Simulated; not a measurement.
# Temperature of a 50 µm hot disc on zinc-blende boron arsenide with falling thermal conductivity

Boron arsenide is of interest as a heat spreader because it conducts heat extremely well. Its conductivity falls on warming, however, so a hot spot weakens its own cooling. A designer needs to know whether a room-temperature conductivity still gives a safe estimate, what power brings the disc to its temperature limit, and whether there is a power above which no steady state exists.

| quantity | symbol | value | unit | origin |
| --- | --- | --- | --- | --- |
| conductivity at 300 K | κ_0 | 1480 | W/(m K) | computed [1] |
| conductivity at 400 K | κ_400 | 1174 | W/(m K) | computed [1] |
| temperature of the heat sink | T_0 | 300 | K | chosen condition |
| radius of the hot disc | a | 50 | µm | chosen condition |
| dissipated power | P | 41000 | mW | chosen condition |
| highest allowed temperature | T_max | 450 | K | chosen condition |

[1] Computed: unnamed code, plane waves and PAW, LDA, three-phonon and isotope scattering, relaxation-time approximation, summed on a 23×23×23 mesh of wave vectors.

The conductivities are computed, not measured. The starting structure came from the Crystallography Open Database and was relaxed in the LDA.

## A student's solution

*The disc spreads its heat into a half-space. I take the conductivity at 300 K and the width of the disc, 2a:*

R_th = 1/(4κ₀ · 2a) = 1/(8 × 1480 × 50×10⁻⁶) = 1.689 K/W

*At 41 W the rise is about 69 K. The disc sits near 370 K, far below the limit of 450 K, and the fall of κ cannot change that verdict.*

## The tutor's comments: a lower bound from point sources

The formula is the right one, but its length is the radius. Written with the diameter d it would be 1/(2κ₀d). The slip halves the resistance and would double the permitted power.

It could have been noticed without looking anything up. A point source of power P on an insulated surface gives a rise P/(2πκr) at distance r. Every part of the heated disc lies within a of its centre, so the rise there can't be less than

P/(2πκ₀a) ≈ 0.16 P/(κ₀a)

The student's value is P/(8κ₀a), or about 0.13 P/(κ₀a), which is impossible for any distribution of the power over the disc.

## Spreading from an isothermal disc

The same sum over point sources gives the correct factor. As with charge on a conducting disc, a uniform temperature requires the heat flux

q(r) = P / [2πa√(a² − r²)]

At the centre, the ring between r and r + dr contributes q dr/κ₀. Since the integral of dr/√(a² − r²) from 0 to a is π/2,

θ = P/(4κ₀a)

R_th = 1/(4κ₀a) = 1/(4 × 1480 W/(m K) × 50×10⁻⁶ m) = 3.378 K/W

With 41000 mW = 41 W,

θ = 3.378 K/W × 41 W = 138.5 K

T_lin = 300 K + 138.5 K = 438.5 K

A constant conductivity therefore still passes the device, though narrowly.

## Conductivity that falls with temperature

Steady conduction obeys ∇·(κ(T)∇T) = 0. Kirchhoff's variable

θ = (1/κ₀) ∫ κ dT, taken from T₀ to T,

satisfies κ∇T = κ₀∇θ, and so Laplace's equation. The isothermal disc remains a surface of constant θ, the free surface remains insulated, and θ vanishes far away. The value 138.5 K therefore stands, but it is now a transformed rise that must be converted back to a temperature.

The approximation enters with κ = κ₀(T/T₀)^(−m), fitted at two temperatures:

m = ln(κ₀/κ₄₀₀)/ln(400/300) = ln(1480/1174)/ln(400/300) = 0.8051

The integral is then

θ = T₀[(T/T₀)^(1−m) − 1]/(1 − m)

and its inverse is

T_K = T₀[1 + (1 − m)θ/T₀]^(1/(1−m))

With 1 − m = 0.1949,

T_K = 300 K × (1 + 0.1949 × 138.5/300)^(1/0.1949) = 466.8 K

For small θ this returns T₀ + θ, as it should. At 41 W the correction carries the disc past its limit.

## The permitted power and the question of runaway

Setting T = T_max and dividing θ by R_th gives the power at the limit:

P_max = T₀[(T_max/T₀)^(1−m) − 1]/[(1 − m)R_th]

(450/300)^0.1949 − 1 = 0.08223

P_max = 300 K × 0.08223/(0.1949 × 3.378 K/W) = 37.5 W

Runaway is a separate matter. For m > 1 the integral to infinite temperature is finite, θ cannot exceed T₀/(m − 1), and no steady state exists above P = 4κ₀aT₀/(m − 1). Here m is below one, the integral grows without bound, and the power law predicts no runaway at any power.

The rows withheld from the fit show how far that exponent can be carried.

Rows withheld from the fit (computed: unnamed code, plane waves and PAW, LDA, three-phonon and isotope scattering, relaxation-time approximation, summed on a 23×23×23 mesh of wave vectors):

| T (K) | κ (W/(m K)) |
| --- | --- |
| 500 | 971.5 |
| 600 | 827.7 |
| 800 | 638.1 |

The fall steepens: between the last two rows the exponent is roughly 0.9. It is still below one.

In the summary that follows, P_max is the power that brings the disc to the limit T_max = 450 K. It does not belong to the temperature T_K in the row above it, which is reached at 41 W.

| step | symbol | value | unit |
| --- | --- | --- | --- |
| spreading resistance at κ₀ | R_th | 3.378 | K/W |
| temperature rise at constant conductivity | θ | 138.5 | K |
| exponent of κ ∝ T^(−m) | m | 0.8051 | – |
| temperature at constant conductivity | T_lin | 438.5 | K |
| temperature by Kirchhoff's transformation | T_K | 466.8 | K |
| power that reaches it | P_max | 37500 | mW |

## Comparison with the whole conductivity table

The reference integrates the full computed table, with power-law pieces between its rows. It tests the treatment of κ(T), not the conductivity itself.

| quantity | estimate | reference | unit | estimate less reference |
| --- | --- | --- | --- | --- |
| temperature of the disc, constant κ | 438.5 | 467.0 (a) | K | −28 (−6.1 %) |
| temperature of the disc, power law | 466.8 | 467.0 (a) | K | −0.20 (−0.0 %) |

(a) Full calculation: unnamed code, plane waves and PAW, LDA, three-phonon and isotope scattering, relaxation-time approximation, summed on a 23×23×23 mesh of wave vectors, the table of κ up to 800 K integrated with power-law pieces between its rows.

The constant conductivity puts the disc a little over 28 K too low. That is about a sixth of the actual rise, a more telling measure than the percentage of the absolute temperature.

The fitted law agrees with the reference, but the test is mild. Up to 400 K the two are identical by construction, and above that only the row at 500 K enters. At higher powers the steepening would make the fitted law read low.

## What the agreement says about boron arsenide

Within the computed model, the conductivity of this crystal follows one power law closely over the range the disc reaches. The exponent lies below one largely because three-phonon scattering, which grows roughly with temperature, acts beside isotope scattering, which does not. The full calculation shows this: with isotope scattering left out, the exponent between 300 and 600 K rises from roughly 0.84 to roughly 0.94.

The agreement cannot vouch for the conductivity. The heavy arsenic and light boron leave a wide gap between acoustic and optical phonons, and the acoustic branches lie close together. Both restrict three-phonon processes, so the four-phonon processes left out here matter unusually much. Including them would lower κ and raise the temperature. The relaxation-time approximation errs the other way, because it counts normal processes as resistive. The two errors may partly cancel at 300 K, but less so on heating. In the classical limit phonon occupations grow as T; three-phonon rates carry one such factor and four-phonon rates two. Where the latter dominate, κ falls faster than 1/T and m exceeds one. The absence of runaway is thus a result of the three-phonon model, not an established property of the crystal.

A conductivity lower by a tenth would heat the disc by about 20 K more, and P_max is proportional to κ₀. Besides the scattering approximations, κ₀ depends on how far the third-order forces reach. Here they stop at second neighbours, and no calculation with a longer reach or a denser mesh of wave vectors is included to show how much κ₀ would change. An error of some tens of percent in κ₀ is therefore credible, while 41 W exceeds the permitted power by only about a tenth. The verdict that the device runs too hot therefore holds for the computed conductivity, without a safe margin either way.

The contact may matter as much. The load is about 5 kW/mm², and an interface conductance of order 10⁸ W/(m² K) would add some 50 K to the device. A finite crystal thickness is also neglected. The disc is large against most phonon mean free paths, but for a spot of their size conduction would be partly ballistic and the rise larger.

Wall times in the study that this comes from, which may hold more runs than are used here (LDA, BAs, cutoff 420 eV), all on 8 threads of Arm Neoverse V1, shared host:

| run | atoms | k-mesh | q-mesh | third-order supercell | dense mesh | wall time |
| --- | --- | --- | --- | --- | --- | --- |
| cell relaxation | 2 | 10×10×10 | – | – | – | 2.4 s |
| cell relaxation | 2 | 12×12×12 | – | – | – | 2.4 s |
| finite-displacement phonons and thermal conductivity | 2 in the unit cell | 6×6×6 | 6×6×6 | 3×3×3 | 23×23×23 | 18 min |
